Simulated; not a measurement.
## SrO (Fm-3m): P_O, q = +1

One charge state (+1) of a substitutional impurity in SrO (Fm-3m), run in a cell of 54 host atoms with 1 O taken out and 1 P put in.

Method: plane-wave PAW DFT, r2SCAN; relaxation and single points of a defect supercell at fixed charge in a uniform background.

**1. Starting point**

The cell holds 54 atoms: 27 Sr, 26 O and 1 P. Cell: a = 10.947 Å, b = 10.947 Å, c = 10.947 Å, α = 60.0°, β = 60.0°, γ = 60.0°. It derives from SrO (space group Fm-3m). Nearest the centre at fractional (0.667, 0.667, 0.333): P52 at 0.00 Å, Sr27 at 2.58 Å, Sr33 at 2.58 Å, Sr31 at 2.58 Å, Sr43 at 2.58 Å, Sr45 at 2.58 Å, Sr49 at 2.58 Å, O46 at 3.65 Å. The cell carries charge +1.

Coordinates:

```xyz
54
Lattice="0.0000 7.7404 7.7404 7.7404 0.0000 7.7404 7.7404 7.7404 0.0000" Properties=species:S:1:pos:R:3 pbc="T T T"
Sr    2.5801    2.5801    2.5801
O     0.0000    0.0000    0.0000
Sr    5.1603    5.1603    2.5801
O     2.5801    2.5801    0.0000
Sr    7.7404    7.7404    2.5801
O     5.1603    5.1603    0.0000
Sr    5.1603    2.5801    5.1603
O     2.5801    0.0000    2.5801
Sr    7.7404    5.1603    5.1603
O     5.1603    2.5801    2.5801
Sr   10.3205    7.7404    5.1603
O     7.7404    5.1603    2.5801
Sr    7.7404    2.5801    7.7404
O     5.1603    0.0000    5.1603
Sr   10.3205    5.1603    7.7404
O     7.7404    2.5801    5.1603
Sr   12.9007    7.7404    7.7404
O    10.3205    5.1603    5.1603
Sr    2.5801    5.1603    5.1603
O     0.0000    2.5801    2.5801
Sr    5.1603    7.7404    5.1603
O     2.5801    5.1603    2.5801
Sr    7.7404   10.3205    5.1603
O     5.1603    7.7404    2.5801
Sr    5.1603    5.1603    7.7404
O     2.5801    2.5801    5.1603
Sr    7.7404    7.7404    7.7404
O     5.1603    5.1603    5.1603
Sr   10.3205   10.3205    7.7404
O     7.7404    7.7404    5.1603
Sr    7.7404    5.1603   10.3205
O     5.1603    2.5801    7.7404
Sr   10.3205    7.7404   10.3205
O     7.7404    5.1603    7.7404
Sr   12.9007   10.3205   10.3205
O    10.3205    7.7404    7.7404
Sr    2.5801    7.7404    7.7404
O     0.0000    5.1603    5.1603
Sr    5.1603   10.3205    7.7404
O     2.5801    7.7404    5.1603
Sr    7.7404   12.9007    7.7404
O     5.1603   10.3205    5.1603
Sr    5.1603    7.7404   10.3205
O     2.5801    5.1603    7.7404
Sr    7.7404   10.3205   10.3205
O     5.1603    7.7404    7.7404
Sr   10.3205   12.9007   10.3205
O     7.7404   10.3205    7.7404
Sr    7.7404    7.7404   12.9007
O     5.1603    5.1603   10.3205
Sr   10.3205   10.3205   12.9007
P     7.7404    7.7404   10.3205
Sr   12.9007   12.9007   12.9007
O    10.3205   10.3205   10.3205
```

Known beforehand: the electronic dielectric constant, 3.86, and the static one, 21.43, computed on the host (DFPT, PBEsol, on the r2SCAN cell), and a cell off the functional's own equilibrium shifts the ionic part.

The cell's shortest repeat is 10.9 Å.

The total moment is held at 2 μB.

**2. Relaxing the atoms, r2SCAN**

Random displacements of about 0.05 Å break the site symmetry at the start, so that the relaxation can reach a distorted minimum if there is one. Forces are taken at one point at (¼, ¼, ¼). The cell holds 1 electron fewer than the neutral one, with a uniform background that keeps it neutral on the whole. The moment is locked at 2 μB to get this spin state; other moments, where tried, are runs of their own.

The input, qp1_M2.relax/input.yaml:

```yaml
crystal:
  lattice:
    - [0.0, 2.58013597, 2.58013597]
    - [2.58013597, 0.0, 2.58013597]
    - [2.58013597, 2.58013597, 0.0]
  atoms:
    - { symbol: Sr, position: [0.5, 0.5, 0.5] }
    - { symbol: O, position: [0.0, 0.0, 0.0] }
  supercell: [3, 3, 3]
  defects: [{ substitution: { at: 51, symbol: P } }]
total_charge: 1
basis:
  ecutwfc: 500
  xc_grid: 2
hamiltonian:
  xc: r2scan
  pseudopotentials: { kind: paw, paw: { folder: soft_1 } }
kpoints:
  mp_grid: { grid: [1, 1, 1], shift: [0.25, 0.25, 0.25] }
magnetization:
  spin_polarized: true
  initial_magnetization: 2
  spin_locking: { lock_magnetization: hard }
scf:
  occupations: { method: fixed }
  max_iter: 100
output:
  forces: true
  charged_corrections: { epsilon: 3.86, static_epsilon: 21.43 }
relax:
  f_tol: 0.02
  max_steps: 80
  random_displacement: { amplitude: 0.05, seed: 8138 }
checkpoint:
  write: "../qp1_M2.relax.run"
  compress: false
  write_wavefunctions: true
  write_every: 100000
```

The run is started by

```
dft run input.yaml --threads 4 --pin off --max-ram 15073MiB --backend cpu --events-out ev --progress --plain --runs-dir out
```

Numbers of over 12 decimals in the logs are rounded to 6 here.

Log:

```text
[... repeated set-up lines and file paths are left out, and long positions are rounded to six places ...]
Warning: This run holds its total moment fixed (magnetization.spin_locking.lock_magnetization: hard) and mixes its density by anderson or broyden (scf.mixing.algorithm, typed or taken by auto). [...]
Engine: dft, x86_64-unknown-linux-gnu
Pseudopotentials: kind: paw
Pseudopotential: Sr, paw, valence charge 10, recommended cutoff 500 eV (meta_gga), soft_1/Sr.paw
Pseudopotential: O, paw, valence charge 6, recommended cutoff 500 eV (meta_gga), soft_1/O.paw
Pseudopotential: P, paw, valence charge 5, recommended cutoff 500 eV (meta_gga), soft_1/P.paw
Functional definition: r2SCAN
  parameter k0 = 0.174
  parameter k1 = 0.065
  parameter a1 = 4.9479
  exchange = r2scan_x(k0 = k0, k1 = k1, a1 = a1)
  correlation = r2scan_c
Crystal: 54 atoms, lattice volume = 927.516 Å³
Basis set: ecut = 500 eV, 23505 PW (Γ), exchange–correlation on 160×160×160 points (8 copies of the dense FFT grid, shifted against one another)
Bands: 270, of which v1, the nominal top of the filled ones, is band 215 counted from 1 (214 counted from 0)
Symmetry: 1 space group operations
k-points: 1
Non-local potential: Sr, projectors of the file, l = 0: 3, l = 1: 2, l = 2: 2
Non-local potential: O, projectors of the file, l = 0: 2, l = 1: 2, l = 2: 1
Non-local potential: P, projectors of the file, l = 0: 2, l = 1: 2, l = 2: 1
PAW form: soft (Blöchl's): semilocal exchange-correlation on the pseudo side does not see the compensation charge
PAW frozen core: Sr, regenerated for the run's functional (the file was generated under x = pbe(κ = 0.804, μ = 0.219515), c = pbe(β = 0.066725))
PAW frozen core: O, regenerated for the run's functional (the file was generated under x = pbe(κ = 0.804, μ = 0.219515), c = pbe(β = 0.066725))
PAW frozen core: P, regenerated for the run's functional (the file was generated under x = pbe(κ = 0.804, μ = 0.219515), c = pbe(β = 0.066725))
PAW one-centre angular grid: Sr, 302 points (default); XC on 160 Gauss nodes
PAW one-centre angular grid: O, 302 points (default); XC on 160 Gauss nodes
PAW one-centre angular grid: P, 302 points (default); XC on 160 Gauss nodes
Initial density: superposition of atomic densities (chi_scale 0.1, normalization cell, long waves kept (reshape's long-wave potential 0.31 eV rms))
Starting moments: Σ|m| = 2 μB on 54 of 54 sites
Initial wavefunctions: pseudopotential atomic-orbital guess
Functional: x = r2scan, c = r2scan; τ floored in thin density (d = 2e-4 eV/Å³)
SCF iter   1: F=—  HF=-111629.872162 eV  |F-HF|=—  |Δ(HF+E_count)|=         —  Δρ=4.32e-2 (↑3.87e-2 ↓4.32e-2)  dr2=7.39e1  dr2_τ=5.76e-1  dr2_m=1.84e-1  M=2.000 μB ∫|m|=2.134 μB  β_m=1.20  ethr=3.10e-3  ⟨swp⟩=9.0  Hψ=2709  notcnv=0  defer=102
preconditioner: auto → Resta (q_TF=auto, 2.400 Å⁻¹)  ε∞=3.2  [insulator: Δε(μ)=0.107 eV  Ē_g=15.896 eV  n_scr=180 (ndim 8)  ℏωp=23.6 eV  f_vac=0.000  ε∞_Penn≈3.2]
spin=Collinear: Resta preconditioning applied to the charge; magnetization (m = ρ↑ − ρ↓) channel mixes plain (no charge-response kernel on spin).
SCF iter   2: F=—  HF=-111621.457173 eV  |F-HF|=—  |Δ(HF+E_count)|=    8.41e0  Δρ=1.80e-2 (↑1.69e-2 ↓1.80e-2)  dr2=1.70e1  dr2_τ=2.22e-1  dr2_m=1.61e-1  M=2.000 μB ∫|m|=2.209 μB  β_m=1.20  ethr=3.10e-3  ⟨swp⟩=5.5  Hψ=1054  notcnv=0  defer=105  κ⁻¹=1.0e0(r=1)
SCF iter   3: F=—  HF=-111621.223630 eV  |F-HF|=—  |Δ(HF+E_count)|=   2.34e-1  Δρ=1.37e-2 (↑1.05e-2 ↓1.37e-2)  dr2=6.05e0  dr2_τ=5.15e-2  dr2_m=2.63e-1  M=2.000 μB ∫|m|=2.442 μB  β_m=1.20  ethr=3.10e-3  ⟨swp⟩=5.0  Hψ=766  notcnv=0  defer=105  κ⁻¹=1.8e-1(r=2)
SCF iter   4: F=—  HF=-111622.217637 eV  |F-HF|=—  |Δ(HF+E_count)|=   9.94e-1  Δρ=8.91e-3 (↑8.55e-3 ↓8.91e-3)  dr2=3.78e0  dr2_τ=2.12e-2  dr2_m=8.41e-3  M=2.000 μB ∫|m|=2.378 μB  β_m=1.20  ethr=1.41e-3  ⟨swp⟩=5.0  Hψ=758  notcnv=0  defer=106  κ⁻¹=1.4e-2(r=3)
SCF iter   5: F=—  HF=-111622.709238 eV  |F-HF|=—  |Δ(HF+E_count)|=   4.92e-1  Δρ=7.60e-3 (↑5.17e-3 ↓7.60e-3)  dr2=1.88e0  dr2_τ=2.21e-2  dr2_m=6.93e-2  M=2.000 μB ∫|m|=2.259 μB  β_m=1.20  ethr=8.80e-4  ⟨swp⟩=5.0  Hψ=689  notcnv=0  defer=106  κ⁻¹=1.0e-2(r=4)
SCF iter   6: F=—  HF=-111622.818661 eV  |F-HF|=—  |Δ(HF+E_count)|=   1.09e-1  Δρ=4.10e-3 (↑2.51e-3 ↓4.10e-3)  dr2=6.30e-1  dr2_τ=5.92e-3  dr2_m=2.21e-2  M=2.000 μB ∫|m|=2.282 μB  β_m=1.20  ethr=4.37e-4  ⟨swp⟩=3.5  Hψ=853  notcnv=0  defer=106  κ⁻¹=4.9e-3(r=5)
SCF iter   7: F=—  HF=-111622.805200 eV  |F-HF|=—  |Δ(HF+E_count)|=   1.35e-2  Δρ=1.87e-3 (↑1.59e-3 ↓1.87e-3)  dr2=7.75e-2  dr2_τ=1.30e-3  dr2_m=2.51e-3  M=2.000 μB ∫|m|=2.266 μB  β_m=1.20  ethr=1.47e-4  ⟨swp⟩=4.5  Hψ=615  notcnv=0  defer=106  κ⁻¹=8.0e-4(r=6)
SCF iter   8: F=—  HF=-111622.819867 eV  |F-HF|=—  |Δ(HF+E_count)|=   1.47e-2  Δρ=9.39e-4 (↑8.92e-4 ↓9.39e-4)  dr2=2.07e-2  dr2_τ=3.79e-4  dr2_m=3.28e-4  M=2.000 μB ∫|m|=2.234 μB  β_m=1.20  ethr=1.80e-5  ⟨swp⟩=3.5  Hψ=788  notcnv=0  defer=106  κ⁻¹=2.3e-4(r=7)
SCF iter   9: F=—  HF=-111622.826357 eV  |F-HF|=—  |Δ(HF+E_count)|=   6.49e-3  Δρ=5.79e-4 (↑4.65e-4 ↓5.79e-4)  dr2=8.69e-3  dr2_τ=1.03e-4  dr2_m=1.99e-4  M=2.000 μB ∫|m|=2.231 μB  β_m=1.20  ethr=4.82e-6  ⟨swp⟩=4.5  Hψ=775  notcnv=0  defer=106  κ⁻¹=5.7e-5(r=8)
SCF iter  10: F=—  HF=-111622.829883 eV  |F-HF|=—  |Δ(HF+E_count)|=   3.53e-3  Δρ=3.40e-4 (↑2.33e-4 ↓3.40e-4)  dr2=3.34e-3  dr2_τ=1.48e-5  dr2_m=4.88e-5  M=2.000 μB ∫|m|=2.230 μB  β_m=1.20  ethr=2.02e-6  ⟨swp⟩=3.5  Hψ=981  notcnv=0  defer=106  κ⁻¹=2.6e-5(r=8)
SCF iter  11: F=—  HF=-111622.829776 eV  |F-HF|=—  |Δ(HF+E_count)|=   1.07e-4  Δρ=2.34e-4 (↑1.80e-4 ↓2.34e-4)  dr2=1.69e-3  dr2_τ=3.99e-6  dr2_m=1.05e-5  M=2.000 μB ∫|m|=2.230 μB  β_m=1.20  ethr=7.76e-7  ⟨swp⟩=3.0  Hψ=852  notcnv=0  defer=106  κ⁻¹=5.0e-5(r=8)
SCF iter  12: F=—  HF=-111622.829403 eV  |F-HF|=—  |Δ(HF+E_count)|=   3.72e-4  Δρ=1.12e-4 (↑8.24e-5 ↓1.12e-4)  dr2=5.61e-4  dr2_τ=4.00e-6  dr2_m=2.50e-5  M=2.000 μB ∫|m|=2.229 μB  β_m=1.20  ethr=3.92e-7  ⟨swp⟩=3.5  Hψ=933  notcnv=0  defer=106  κ⁻¹=1.7e-5(r=8)
SCF iter  13: F=—  HF=-111622.829410 eV  |F-HF|=—  |Δ(HF+E_count)|=   7.09e-6  Δρ=7.66e-5 (↑3.41e-5 ↓7.66e-5)  dr2=6.36e-5  dr2_τ=4.55e-7  dr2_m=1.29e-5  M=2.000 μB ∫|m|=2.230 μB  β_m=1.20  ethr=1.30e-7  ⟨swp⟩=2.0  Hψ=671  notcnv=0  defer=106  κ⁻¹=3.6e-5(r=8)
SCF iter  14: F=—  HF=-111622.829507 eV  |F-HF|=—  |Δ(HF+E_count)|=   9.69e-5  Δρ=7.04e-5 (↑2.18e-5 ↓7.04e-5)  dr2=5.45e-5  dr2_τ=2.61e-7  dr2_m=9.12e-6  M=2.000 μB ∫|m|=2.230 μB  β_m=1.20  ethr=1.48e-8  ⟨swp⟩=3.0  Hψ=1022  notcnv=0  defer=106  κ⁻¹=1.3e-5(r=8)
[...]
SCF iter   6: F=—  HF=-111625.704968 eV  |F-HF|=—  |Δ(HF+E_count)|=   5.62e-6  Δρ=7.76e-6 (↑7.76e-6 ↓7.07e-6)  dr2=1.24e-6  dr2_τ=2.28e-8  dr2_m=7.52e-8  M=2.000 μB ∫|m|=2.210 μB  β_m=1.20  ethr=5.37e-9  ⟨swp⟩=3.0  Hψ=926  notcnv=0  defer=100  κ⁻¹=1.5e-4(r=5)
SCF iter   7: F=—  HF=-111625.704969 eV  |F-HF|=—  |Δ(HF+E_count)|=   5.44e-7  Δρ=6.52e-6 (↑4.10e-6 ↓6.52e-6)  dr2=4.25e-7  dr2_τ=6.62e-9  dr2_m=7.16e-8  M=2.000 μB ∫|m|=2.210 μB  β_m=1.20  ethr=2.89e-10  ⟨swp⟩=2.5  Hψ=844  notcnv=0  defer=100  κ⁻¹=1.0e-4(r=6)
SCF iter   8: F=—  HF=-111625.704970 eV  |F-HF|=—  |Δ(HF+E_count)|=   8.66e-7  Δρ=5.29e-6 (↑1.84e-6 ↓5.29e-6)  dr2=2.92e-7  dr2_τ=1.66e-9  dr2_m=4.19e-8  M=2.000 μB ∫|m|=2.210 μB  β_m=1.20  ethr=9.89e-11  ⟨swp⟩=3.5  Hψ=1299  notcnv=0  defer=100  κ⁻¹=8.4e-6(r=7)
SCF iter   9: F=—  HF=-111625.704970 eV  |F-HF|=—  |Δ(HF+E_count)|=   2.89e-7  Δρ=4.45e-6 (↑1.61e-6 ↓4.45e-6)  dr2=2.25e-7  dr2_τ=1.21e-9  dr2_m=2.79e-8  M=2.000 μB ∫|m|=2.210 μB  β_m=1.20  ethr=6.78e-11  ⟨swp⟩=3.0  Hψ=926  notcnv=0  defer=100  κ⁻¹=1.4e-6(r=8)
SCF iter  10: F=—  HF=-111625.704970 eV  |F-HF|=—  |Δ(HF+E_count)|=   4.41e-7  Δρ=2.28e-6 (↑1.06e-6 ↓2.28e-6)  dr2=7.06e-8  dr2_τ=6.19e-10  dr2_m=6.65e-9  M=2.000 μB ∫|m|=2.210 μB  β_m=1.20  ethr=2.33e-11  ⟨swp⟩=2.5  Hψ=2308  notcnv=0  κ⁻¹=1.4e-5(r=8)
SCF iter  11: F=-111625.704970 eV  HF=-111625.704970 eV  |F-HF|=1.05e-9  |Δ(HF+E_count)|=   1.23e-7  Δρ=8.10e-7 (↑7.26e-7 ↓8.10e-7)  dr2=1.21e-8  dr2_τ=2.46e-10  dr2_m=2.17e-10  M=2.000 μB ∫|m|=2.210 μB  ethr=1.64e-11  ⟨swp⟩=6.0  Hψ=2187  notcnv=0
SCF 8 converged in 11 iterations: F = -111625.704970 eV  dr2 = 1.21e-8
relax step   8: F+E_penalty+E_count = -111625.70497047 eV  Δ(F+E_penalty+E_count) = -7.855e-4 eV  max|allowed force component| = 1.081e-2 eV/Å  Δτ_max = 0.0063 Å  (11 SCF iters, accepted)
NSCF: frozen V_eff on 1 k-points
the band table was solved once a step of the walk had ended and its energy, with any forces and stress, was formed, with the checks that follow a solve (2897 applications of the Hamiltonian). They found nothing against the state; [...]
iter 1 solved again at ethr=2.84e-12 eV; its pass at ethr=3.10e-3 eV (dr2=1.22e-8 eV) is discarded
SCF iter   1: F=—  HF=-111625.704970 eV  |F-HF|=—  |Δ(HF+E_count)|=         —  Δρ=8.10e-7 (↑7.27e-7 ↓8.10e-7)  dr2=1.21e-8  dr2_τ=2.46e-10  dr2_m=2.17e-10  M=2.000 μB ∫|m|=2.210 μB  β_m=1.20  ethr=2.84e-12  ⟨swp⟩=2.0  Hψ=1712  notcnv=0
SCF iter   2: F=-111625.704970 eV  HF=-111625.704970 eV  |F-HF|=1.34e-9  |Δ(HF+E_count)|=   1.32e-9  Δρ=6.36e-7 (↑5.41e-7 ↓6.36e-7)  dr2=8.17e-9  dr2_τ=1.24e-10  dr2_m=1.19e-10  M=2.000 μB ∫|m|=2.210 μB  ethr=2.82e-12  ⟨swp⟩=3.0  Hψ=1140  notcnv=0
SCF 9 converged in 2 iterations: F = -111625.704970 eV  dr2 = 8.17e-9
NSCF: frozen V_eff on 1 k-points
the band table was solved once a step of the walk had ended and its energy, with any forces and stress, was formed, with the checks that follow a solve (1924 applications of the Hamiltonian). They found nothing against the state; [...]
SCF converged after 2 iterations
Stability not checked: this state was not tested for a lower state beside it, because the mixer in use, unlike msr1, does not test its closes by its own steps (another_mixer; see scf.mixing.algorithm and scf.lower_state_search)
Magnetization: 2.0000 μB (216.0000 up, 214.0000 down)
Absolute magnetization: 2.2078 μB (∫|ρ↑−ρ↓|, with the PAW one-centre terms)
Spin contamination: 0.0097 ħ² per cell (⟨S²⟩ above its minimum at these occupations)
Per-site moments (μB) at R_I (Å): [(-0.000307896, 1.059193), (0.034058, 0.984347), (-0.000308966, 1.059288), [... 51 left out ...]
Free energy (F): -111625.704970 eV
Harris-Foulkes:  -111625.704970 eV  (|F-HF|=1.34e-9)
Internal energy: -111625.704970 eV  (E = F + TS)
E sigma→0 (E₀):  -111625.704970 eV
Fermi energy:    8.070114 (↑ 7.805842, ↓ 8.070114) eV
--- Per-component energies (eV) ---
  E_band       = -1858.671877
  E_kinetic    = 10851.705147
  E_local      = -23834.369621  (includes V_loc(G=0)·N_el)
  E_nonlocal   = 7655.609265
  E_hartree    = 6394.381464
  E_xc         = -6419.827748
  E_vxc        = -7401.505178  (∫ρ·V_xc dr)
  E_paw        = -78062.130558  (= ΣΔE_a)
  E_vpaw       = -2341.062480  (= ΣTr[D̂ρ^β])
  E_aug_tail   = 0.007217  (compensation charges beyond the density's cutoff)
  E_vtau       = 422.180589  (kinetic-family band-sum trace: ∫τ·v_τ [+ j·A + Jᵃ·Aᵃ] dr)
  E_ewald      = -28206.215847
  E_core_change = -4.864289  (= ΣΔE_core)
  E_smearing   = -0.000000  (= −TS)
  E_closure    = 0.000000  (closes the sum)
  E_deformation_potential = 18.737468  (in the stress; not in F)
  Σ components = -111625.704970   (vs F -111625.704970, Δ=0.00e0)
--- Forces (eV/Å), atoms counted from 1 ---
  atom   1  Sr     0.00049658     0.00171159    -0.00073198
  atom   2  O      0.00275686     0.00144636     0.00159673
  [... 24 atoms left out ...]
  atom  27  Sr    -0.00050797     0.00380402     0.00195997
  [... 3 atoms left out ...]
  atom  31  Sr     0.00138857    -0.00659755     0.00177411
  [... 1 atom left out ...]
  atom  33  Sr     0.00007035    -0.00368194     0.00158538
  [... 2 atoms left out ...]
  atom  36  O      0.00052284     0.00040806    -0.00092499
  [... 6 atoms left out ...]
  atom  43  Sr     0.00046166     0.00320956    -0.00129769
  [... 1 atom left out ...]
  atom  45  Sr    -0.00183608     0.00663316    -0.00059192
  [... 2 atoms left out ...]
  atom  48  O      0.00214491    -0.00172120    -0.00119301
  atom  49  Sr     0.00084372    -0.00370415    -0.00260186
  [... 2 atoms left out ...]
  atom  52  P      0.00033128     0.00012138     0.00100122
  [... 1 atom left out ...]
  atom  54  O     -0.00245750    -0.00279265     0.00023945
  max |Σ_I F_I| component: 8.69e-3 eV/Å
--- Charged-cell corrections in eV (Makov–Payne, q = +1.000 e, ε = 21.430) ---
  F (periodic)     = -111625.704970  (uncorrected; the corrections below are reported, never added to it)
  E_corr1          = +0.099502  (monopole, q²α_M/2εL)
  F Makov-Payne    = -111625.605468  (F + E_corr1; no measured alignment; for a localised charge, not one spread in a band: unchecked)
  no potential alignment in this run, which stands beside a crystal: run the host's input off dft write-host-input, and read the two finished runs by dft place-levels (neither reads a slab, a wire or a sheet, whose cell leaves a vacuum)
--- Band table (eV) ---
  k-point 0 ↑: bands = ["-25.7189", "-25.6785", "-25.6601", "-25.6583", [... 262 left out ...] "15.6894", "15.6895", "15.7156", "16.0423"]
  k-point 0 ↓: bands = ["-25.7114", "-25.6695", "-25.6480", "-25.6468", [... 262 left out ...] "15.7115", "15.7122", "15.7295", "16.0831"]
--- Relaxed structure (8 steps of the walk, 8 accepted, 0 SCFs on fresh bases) ---
  F+E_penalty+E_count = -111625.70497047 eV   max|allowed force component| = 1.081e-2 eV/Å
  atoms:
    - { symbol: Sr, position: [0.166635, 0.166803, 0.167782] }
    - { symbol: O, position: [0.002744, 0.002821, -0.003199] }
    [... 24 atoms left out ...]
    - { symbol: Sr, position: [0.484511, 0.484727, 0.513296] }
    [... 3 atoms left out ...]
    - { symbol: Sr, position: [0.484495, 0.846341, 0.151688] }
    [... 1 atom left out ...]
    - { symbol: Sr, position: [0.486956, 0.848626, 0.515792] }
    [... 2 atoms left out ...]
    - { symbol: O, position: [0.334145, 0.666692, 0.666105] }
    [... 6 atoms left out ...]
    - { symbol: Sr, position: [0.846174, 0.484689, 0.151661] }
    [... 1 atom left out ...]
    - { symbol: Sr, position: [0.848593, 0.487000, 0.515779] }
    [... 2 atoms left out ...]
    - { symbol: O, position: [0.666645, 0.334199, 0.666120] }
    - { symbol: Sr, position: [0.848651, 0.848656, 0.154111] }
    [... 2 atoms left out ...]
    - { symbol: P, position: [0.666595, 0.666697, 0.333668] }
    [... 1 atom left out ...]
    - { symbol: O, position: [0.666651, 0.666739, 0.670030] }
```

Elapsed: 9.6 min, on 4 threads of Intel Xeon Platinum 8175M at 2.50GHz (Skylake/Cascade Lake), shared host; peak memory 3.9 GiB.

Step by step:

| step | energy less that of the first step (eV) | largest force component (eV/Å) |
| --- | --- | --- |
| 1 | 0.0000 | 3.9586 |
| 2 | -2.5685 | 0.8266 |
| 3 | -2.8418 | 0.2539 |
| 4 | -2.8536 | 0.1490 |
| 5 | -2.8728 | 0.0516 |
| 6 | -2.8745 | 0.0275 |
| 7 | -2.8745 | 0.0346 |
| 8 | -2.8753 | 0.0108 |

The atoms that moved most (Å, from the sites as typed, ahead of the random displacement, the mean shift of all atoms taken out):

| atom | dx | dy | dz | length |
| --- | --- | --- | --- | --- |
| Sr45 | 0.018 | 0.238 | 0.018 | 0.240 |
| Sr49 | 0.018 | 0.019 | 0.238 | 0.240 |
| Sr31 | -0.018 | -0.238 | -0.018 | 0.239 |
| Sr43 | -0.238 | -0.019 | -0.018 | 0.239 |
| Sr33 | 0.238 | 0.019 | 0.018 | 0.239 |
| Sr27 | -0.018 | -0.019 | -0.237 | 0.239 |
| O12 | -0.006 | 0.046 | -0.005 | 0.047 |
| O20 | 0.005 | -0.046 | 0.005 | 0.047 |

The largest force component ends at 0.0108 eV/Å, within the tolerance of 0.02 eV/Å. The energy fell by 2.88 eV, counted from the randomly displaced start.

Neighbours of P52 at the end:

| atom | distance (Å) |
| --- | --- |
| Sr43 | 2.818 |
| Sr49 | 2.818 |
| Sr33 | 2.818 |
| Sr27 | 2.818 |
| Sr31 | 2.818 |
| Sr45 | 2.818 |
| O14 | 3.638 |
| O38 | 3.639 |
| O36 | 3.639 |
| O10 | 3.639 |
| O48 | 3.639 |
| O22 | 3.640 |
| O40 | 3.681 |
| O46 | 3.681 |
| O16 | 3.682 |
| O34 | 3.682 |

(Part 1 of 2 ends here.)

[Logs are printed without paths, hosts, clocks, repeated set-up lines and the standing remarks that a program may print on its own settings, such as how far it seeks lower states.]

[Hosts, paths, dates, database ids (printed as entryN), source tags and the programs' standing remarks are cut or masked in the printed files.]

[A defect's name tells the site on which it was built; relaxed atoms can leave that site.]

[For some hosts the program warned that the k-mesh of the response run may be too coarse for force constants and the static dielectric constant; such warnings are not shown here.]
